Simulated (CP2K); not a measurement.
**NEXAFS of sulfur hexafluoride from linear-response TDDFT**

Aim: the absorption lines of gas-phase sulfur hexafluoride (F K edge), atom by atom, and how they depend on functional, basis and the core-level correction. Measured (photoion yield, calibrated to He-like O K-gamma, reported in A new benchmark of soft X-ray transition energies of Ne, CO2, and SF6: paving a pathway towards ppm accuracy, pmc:8888507, 2022): F 1s → a1g at 688.448 eV.

Main program and level: CP2K 2026.2; linear-response TDDFT with core-valence separation, all-electron GAPW.

**1. The structure**

Bond lengths: F1–S2 1.580 Å, S2–F3 1.580 Å, S2–F4 1.580 Å, S2–F5 1.580 Å, S2–F6 1.580 Å, S2–F7 1.580 Å. Angles: F1–S2–F3 180.0°, F1–S2–F4 90.0°, F1–S2–F5 90.0°, F1–S2–F6 90.0°, F1–S2–F7 90.0°, F3–S2–F4 90.0°, F3–S2–F5 90.0°, F3–S2–F6 90.0°, F3–S2–F7 90.0°, F4–S2–F5 180.0°, F4–S2–F6 90.0°, F4–S2–F7 90.0°, F5–S2–F6 90.0°, F5–S2–F7 90.0°.

**2. Geometry**

The start structure is a rough guess, built from the bonding pattern.

Contents of run.inp:

```
&GLOBAL
  PROJECT mol
  RUN_TYPE GEO_OPT
  PRINT_LEVEL LOW
&END GLOBAL
&MOTION
  &GEO_OPT
    OPTIMIZER BFGS
    MAX_ITER 60
    MAX_FORCE 6.0E-4
    MAX_DR 6.0E-3
    RMS_DR 3.0E-3
  &END GEO_OPT
&END MOTION
&FORCE_EVAL
  &DFT
    BASIS_SET_FILE_NAME BASIS_MOLOPT_UZH
    POTENTIAL_FILE_NAME POTENTIAL_UZH
    CHARGE 0
    &MGRID
      CUTOFF 320
      REL_CUTOFF 40
    &END MGRID
    &SCF
      EPS_SCF 1.0E-6
      MAX_SCF 60
    &END SCF
    &XC
      &XC_FUNCTIONAL PBE
      &END XC_FUNCTIONAL
    &END XC
  &END DFT
  &SUBSYS
    &CELL
      ABC 11 11 11
      PERIODIC XYZ
    &END CELL
    &TOPOLOGY
      &CENTER_COORDINATES
      &END CENTER_COORDINATES
    &END TOPOLOGY
    &COORD
      F     1.580000    0.000000    0.000000
      S     0.000000    0.000000    0.000000
      F    -1.580000    0.000000    0.000000
      F     0.000000    1.580000    0.000000
      F     0.000000   -1.580000    0.000000
      F     0.000000    0.000000    1.580000
      F     0.000000    0.000000   -1.580000
    &END COORD
    &KIND F
      BASIS_SET TZV2P-MOLOPT-PBE-GTH-q7
      POTENTIAL GTH-PBE-q7
    &END KIND
    &KIND S
      BASIS_SET TZV2P-MOLOPT-PBE-GTH-q6
      POTENTIAL GTH-PBE-q6
    &END KIND
  &END SUBSYS
&END FORCE_EVAL
```

Command:

```console
$ OMP_NUM_THREADS=2 cp2k.psmp -i run.inp -o run.out
```

Numbers of over 12 decimals in the logs are rounded to 6 here.

Log:

```text
 [... set-up and first SCF ...]
    11 DIIS/Diag.  0.17E-05    0.8     0.00000084      -155.6393229509 -1.89E-10
  *** SCF run converged in    11 steps ***
  Electronic density on regular grids:        -47.9999851802        0.0000148198
  Core density on regular grids:               47.9999999988       -0.0000000012
  Total charge density on r-space grids:        0.0000148186
  Total charge density g-space grids:           0.0000148186
  Overlap energy of the core charge distribution:               2.09715e-08
[...]
Total charge density on r-space grids:        0.0000120070
  Total charge density g-space grids:           0.0000120070
  Overlap energy of the core charge distribution:               1.63247e-08
  Self energy of the core charge distribution:               -410.292610
  Core Hamiltonian energy:                                    114.547784
  Hartree energy:                                             170.532149
  Exchange-correlation energy:                                -30.426883
  Total energy:                                              -155.639559
 ENERGY| Total FORCE_EVAL ( QS ) energy [hartree]           -155.639559
```

Elapsed: 39 s, on 2 threads of Arm Neoverse V2, shared host; peak memory 0.74 GiB; 64 s of CPU time.

The optimisation converged. Bond lengths (Å): F1–S2 1.589, S2–F3 1.589, S2–F4 1.589, S2–F5 1.589, S2–F6 1.589, S2–F7 1.589.

**3. F K edge, PBEh(45%), aug-cc-pVDZ**

One atom of each bonding pattern is excited: F1 (bonded to S), counted 6 times.

Contents of run.inp:

```
&GLOBAL
  PROJECT mol
  RUN_TYPE ENERGY
  PRINT_LEVEL LOW
&END GLOBAL
&FORCE_EVAL
  &DFT
    BASIS_SET_FILE_NAME EMSL_BASIS_SETS
    POTENTIAL_FILE_NAME POTENTIAL
    AUTO_BASIS RI_XAS MEDIUM
    CHARGE 0
    &MGRID
      CUTOFF 300
      REL_CUTOFF 50
      NGRIDS 5
    &END MGRID
    &QS
      METHOD GAPW
    &END QS
    &POISSON
      PERIODIC NONE
      PSOLVER WAVELET
    &END POISSON
    &SCF
      SCF_GUESS ATOMIC
      EPS_SCF 1.0E-07
      MAX_SCF 60
    &END SCF
    &XC
      &XC_FUNCTIONAL
        &HYB_GGA_XC_PBEH
          _BETA 0.45
        &END HYB_GGA_XC_PBEH
      &END XC_FUNCTIONAL
      &HF
        FRACTION 0.45
        &MEMORY
          MAX_MEMORY 3600
        &END MEMORY
      &END HF
    &END XC
    &XAS_TDP
      &DONOR_STATES
        DEFINE_EXCITED BY_INDEX
        ATOM_LIST 1
        STATE_TYPES 1s
        N_SEARCH 11
        LOCALIZE
      &END DONOR_STATES
      TAMM_DANCOFF T
      N_EXCITED 30
      GRID F 150 200
      &KERNEL
        RI_REGION 3
        &XC_FUNCTIONAL
          &HYB_GGA_XC_PBEH
            _BETA 0.45
          &END HYB_GGA_XC_PBEH
        &END XC_FUNCTIONAL
        &EXACT_EXCHANGE
          FRACTION 0.45
        &END EXACT_EXCHANGE
      &END KERNEL
    &END XAS_TDP
    &LOCALIZE
    &END LOCALIZE
  &END DFT
  &SUBSYS
    &CELL
      ABC 12 12 12
      PERIODIC NONE
    &END CELL
    &TOPOLOGY
      &CENTER_COORDINATES
      &END CENTER_COORDINATES
    &END TOPOLOGY
    &COORD
      F     1.589398    0.000000    0.000000
      S    -0.000000   -0.000000   -0.000000
      F    -1.589398   -0.000000   -0.000000
      F     0.000000    1.589398    0.000000
      F    -0.000000   -1.589398   -0.000000
      F     0.000000    0.000000    1.589398
      F    -0.000000   -0.000000   -1.589398
    &END COORD
    &KIND F
      BASIS_SET aug-cc-pVDZ
      POTENTIAL ALL
    &END KIND
    &KIND S
      BASIS_SET aug-cc-pVDZ
      POTENTIAL ALL
    &END KIND
  &END SUBSYS
&END FORCE_EVAL
```

Log:

```text
[banner, memory and clock lines left out]
 [... set-up lines ...]
 [... banner ...]
 TOTAL NUMBERS AND MAXIMUM NUMBERS
  Total number of            - Atomic kinds:                                   2
                             - Atoms:                                          7
                             - Shell sets:                                    56
                             - Shells:                                        65
                             - Primitive Cartesian functions:                126
                             - Cartesian basis functions:                    179
                             - Spherical basis functions:                    165
  Maximum angular momentum of the orbital basis functions:                     2
 SCF PARAMETERS         Density guess:                                    ATOMIC
                        max_scf:                                              60
                        max_scf_history:                                       0
                        max_diis:                                              4
                        eps_scf:                                        1.00E-07
                        eps_scf_history:                                0.00E+00
                        eps_diis:                                       1.00E-01
                        eps_eigval:                                     1.00E-05
                        level_shift [a.u.]:                             0.000000
                        Mixing method:                           DIRECT_P_MIXING
                        No outer SCF
 Extrapolation method: initial_guess
 Number of electrons:                                                         70
 Number of occupied orbitals:                                                 35
 Number of molecular orbitals:                                                35
 Number of orbital functions:                                                165
 Number of independent orbital functions:                                    165
 SCF WAVEFUNCTION OPTIMIZATION
  Step     Update method      Time    Convergence         Total energy    Change
     1 P_Mix/Diag. 0.40E+00    9.5     0.49836573      -998.1666282576 -9.98E+02
     2 P_Mix/Diag. 0.40E+00    2.1     0.24714614      -997.3990425477  7.68E-01
     3 P_Mix/Diag. 0.40E+00    2.1     0.15304039      -997.0073273886  3.92E-01
     4 P_Mix/Diag. 0.40E+00    2.0     0.09809975      -996.8045961464  2.03E-01
     5 DIIS/Diag.  0.63E-02    2.1     0.07187539      -996.6951471178  1.09E-01
     6 DIIS/Diag.  0.29E-02    2.1     0.00321680      -996.5491005121  1.46E-01
     7 DIIS/Diag.  0.66E-02    2.1     0.00526682      -996.5489868808  1.14E-04
     8 DIIS/Diag.  0.35E-03    2.1     0.00022514      -996.5491297614 -1.43E-04
     9 DIIS/Diag.  0.45E-04    2.1     0.00002120      -996.5491301696 -4.08E-07
    10 DIIS/Diag.  0.20E-04    2.1     0.00000834      -996.5491301721 -2.43E-09
    11 DIIS/Diag.  0.64E-05    2.1     0.00000309      -996.5491301726 -4.99E-10
    12 DIIS/Diag.  0.89E-06    2.1     0.00000065      -996.5491301726 -3.96E-11
    13 DIIS/Diag.  0.86E-07    2.0     0.00000008      -996.5491301726 -2.05E-12
  *** SCF run converged in    13 steps ***
  Electronic density on regular grids:        -44.6851719017       25.3148280983
  Core density on regular grids:               70.0000000000        0.0000000000
  Hard and soft densities (Lebedev):         -118.0897818961      -92.7749653778
  Total Rho_soft + Rho1_hard - Rho1_soft      -69.9999884201
  Total charge density (r-space):               0.0000115799
  Total Rho_soft + Rho0_soft (g-space):         0.0000108890
  Overlap energy of the core charge distribution:               6.44243e-08
  Self energy of the core charge distribution:               -799.323830
  Core Hamiltonian energy:                                   -256.272216
  Hartree energy:                                             103.005246
  Exchange-correlation energy:                                -15.284568
  Hartree-Fock Exchange energy:                               -38.450599
  GAPW| Exc from hard and soft atomic rho1:                   -34.204977
  GAPW| local Eh = 1 center integrals:                         43.981814
  Total energy:                                              -996.549130
  !===========================================================================!
  !                              XAS TDP                                      !
  !    Starting TDDFPT driven X-rays absorption spectroscopy calculations     !
  !===========================================================================!
  # Create and initialize the XAS_TDP environment
 LOCALIZE| The spread relative to a set of orbitals is computed
 LOCALIZE| Orbitals to be localized: Those with index between          1 and       11
 LOCALIZE| Spread defined by the Berry phase operator
 LOCALIZE| Optimal unitary transformation generated by Jacobi algorithm
  XAS_TDP| Reference calculation: Restricted Closed-Shell Kohn-Sham
  XAS_TDP| Tamm-Dancoff Approximation (TDA): On
  XAS_TDP| Transition Dipole Representation: VELOCITY
  XAS_TDP| EPS_PGF_XAS: 1.0E-05 (= EPS_PGF_ORB)
  XAS_TDP| EPS_FILTER: 1.0E-10
  XAS_TDP| Radial Grid(s) Info: Kind,  na,  nr
                                   F, 150, 200
  XAS_TDP| RI Region's Radius:  3.00 Ang
  XAS_TDP| XC Kernel Functional(s) used for the kernel:
 [... set-up lines ...]
  XAS_TDP| Exact Exchange Kernel: Yes
  EXACT_EXCHANGE| Scale: 0.450
  EXACT_EXCHANGE| Potential : Coulomb
  EXACT_EXCHANGE| EPS_SCREENING: 1.0E-08
  XAS_TDP| Overlap matrix occupation:  1.00
  # Localizing core orbitals for better identification
    Spread Functional     sum_in -w_i ln(|z_in|^2)    sum_in w_i(1-|z_in|^2)
                          sum_in w_i(1-|z_in|^2)/n
    Initial Spread (Berry) :                59.8016836379       46.2536455413
                                             4.2048768674
    Localization by iterative Jacobi rotation
    Localization  for spin   1 converged in   3435 iterations
    Spread Functional     sum_in -w_i ln(|z_in|^2)    sum_in w_i(1-|z_in|^2)
                          sum_in w_i(1-|z_in|^2)/n
    Total Spread (Berry) :                   1.0535982414        1.0514527841
                                             0.0955866167
  # Diagonalize localized MOs wrt the KS matrix in the subspace of each excited
    atom for better donor state identification.
  # Assign the relevant subset of the   11  lowest energy MOs to excited atoms
                    Associated    Associated        Distance to   MO spread (Ang^2)
  Spin  MO index    atom index     atom kind    MO center (Ang)   -w_i ln(|z_ij|^2)
     1         4             1             F          7.809E-05           1.171E-02
  # Integrating the xc kernel on the atomic grids ...
      Excited atom, natoms in RI_REGION:
                 1                    6
  # Computing the RI 3-center Coulomb integrals ...
  # Computing the RI 3-center Exchange integrals for batch    1(/   1) of 1 atoms of kind: F
  # Start of calculations for donor state of type 1s for atom   1 of kind F
    The following localized MO(s) have been associated with the donor state(s)
    based on the overlap with the components of a minimal STO basis:
                                             Spin   MO index     overlap(sum)
                                                1          4          0.99799
    The next best overlap for spin 1 is 0.00000 for MO with index    1
    Mulliken population analysis retricted to the associated MO(s) yields:
                                                  Spin  MO index     charge
                                                     1         4      0.998
    Calculations done:
    First singlet XAS excitation energy (eV):                681.072017
  !===========================================================================!
  !     End of TDDFPT driven X-rays absorption spectroscopy calculations      !
  !===========================================================================!
 ENERGY| Total FORCE_EVAL ( QS ) energy [hartree]           -996.549130
```

Elapsed: 42 s, on 2 threads; peak memory 1.6 GiB.

165 basis functions. The leading line of an atom is its first one with 35 % of the strongest within 2.5 eV of its lowest line over the strength cut. The first lines with a strength over 0.0015, states within 0.01 eV together:

| atom | energy (eV) | states | strength, one atom |
| --- | --- | --- | --- |
| F1 (bonded to S), 6 alike | 681.07 | 1 | 0.0346 |
|  | 686.65 | 1 | 0.0055 |
|  | 686.86 | 1 | 0.0055 |
|  | 687.27 | 2 | 0.0119 |
|  | 688.22 | 1 | 0.0018 |
|  | 689.85 | 1 | 0.0016 |
|  | 690.24 | 2 | 0.0121 |

On this uncorrected scale the thresholds (GW2X ionisation energy less its shift, from the run below) lie at F1 687.9 eV; lines above them are discretised continuum.

Broadened with Gaussians of full width 0.5 eV, alike atoms added (oscillator strength per eV; rows of zeros left out):

| E (eV) | sum |
| --- | --- |
| 680.50 | 0.011 |
| 680.75 | 0.125 |
| 681.00 | 0.366 |
| 681.25 | 0.274 |
| 681.50 | 0.052 |
| 681.75 | 0.003 |
| 686.00 | 0.001 |
| 686.25 | 0.012 |
| 686.50 | 0.063 |
| 686.75 | 0.117 |
| 687.00 | 0.127 |
| 687.25 | 0.146 |
| 687.50 | 0.074 |
| 687.75 | 0.012 |
| 688.00 | 0.013 |
| 688.25 | 0.026 |
| 688.50 | 0.018 |
| 688.75 | 0.005 |
| 689.50 | 0.005 |
| 689.75 | 0.025 |
| 690.00 | 0.084 |
| 690.25 | 0.138 |
| 690.50 | 0.066 |
| 690.75 | 0.008 |
| 692.00 | 0.006 |
| 692.25 | 0.058 |
| 692.50 | 0.148 |
| 692.75 | 0.113 |
| 693.00 | 0.052 |
| 693.25 | 0.020 |
| 693.50 | 0.003 |
| 693.75 | 0.003 |
| 694.00 | 0.003 |
| 694.25 | 0.001 |
| 694.50 | 0.002 |
| 694.75 | 0.032 |
| 695.00 | 0.124 |

**4. GW2X correction, F K edge**

Changed: GW2X switched on. The orbitals of the earlier run with this functional and basis are copied in, so most of the SCF is skipped.

Changes to run.inp since step 3:

```diff
@@ -24,3 +24,3 @@
     &SCF
-      SCF_GUESS ATOMIC
+      SCF_GUESS RESTART
       EPS_SCF 1.0E-07
@@ -63,2 +63,4 @@
       &END KERNEL
+      &GW2X
+      &END GW2X
     &END XAS_TDP
```

Log:

```text
 [... SCF ...]
 Total energy:                                              -996.549130
 [...]
  # Start of calculations for donor state of type 1s for atom   1 of kind F
    The following localized MO(s) have been associated with the donor state(s)
    based on the overlap with the components of a minimal STO basis:
                                             Spin   MO index     overlap(sum)
                                                1          2          0.99799
    The next best overlap for spin 1 is 0.00000 for MO with index    1
    Mulliken population analysis retricted to the associated MO(s) yields:
                                                  Spin  MO index     charge
                                                     1         2      0.998
    - GW2X correction for donor MO with spin  1 and MO index    2:
                             iteration                convergence (eV)
                                     1                       19.608475
                                     2                        4.310842
                                     3                        0.080139
                                     4                        0.000024
      Final GW2X shift for this donor MO (eV):   6.298793
    Calculations done:
    First singlet XAS excitation energy (eV):                687.370809
    Ionization potentials for XPS (GW2X):                    694.234471
  !===========================================================================!
  !     End of TDDFPT driven X-rays absorption spectroscopy calculations      !
  !===========================================================================!
 ENERGY| Total FORCE_EVAL ( QS ) energy [hartree]           -994.054762
```

Elapsed: 18 s, on 2 threads; peak memory 1.6 GiB; 31 s of CPU time.

The closing ENERGY line (-994.055 Ha) differs from the SCF total energy (-996.549 Ha); it is printed after the GW2X step and isn't used here.

Against PBEh(45%) in aug-cc-pVDZ, the leading line moves by +6.30 eV, to 687.37 eV.

| atom | GW2X shift (eV) | core ionisation energy (eV) | leading line (eV) | term value (eV) |
| --- | --- | --- | --- | --- |
| F1 | 6.30 | 694.23 | 687.37 | 6.86 |

(Part 1 of 2 ends here.)

[Banner, clock and machine lines of the logs are left out without a mark of their own.]

[Logs are printed without paths, hosts, clocks, repeated set-up lines and the standing remarks that a program may print on its own settings, such as how far it seeks lower states.]

[Hosts, paths, dates, database ids (printed as entryN), source tags and the programs' standing remarks are cut or masked in the printed files.]
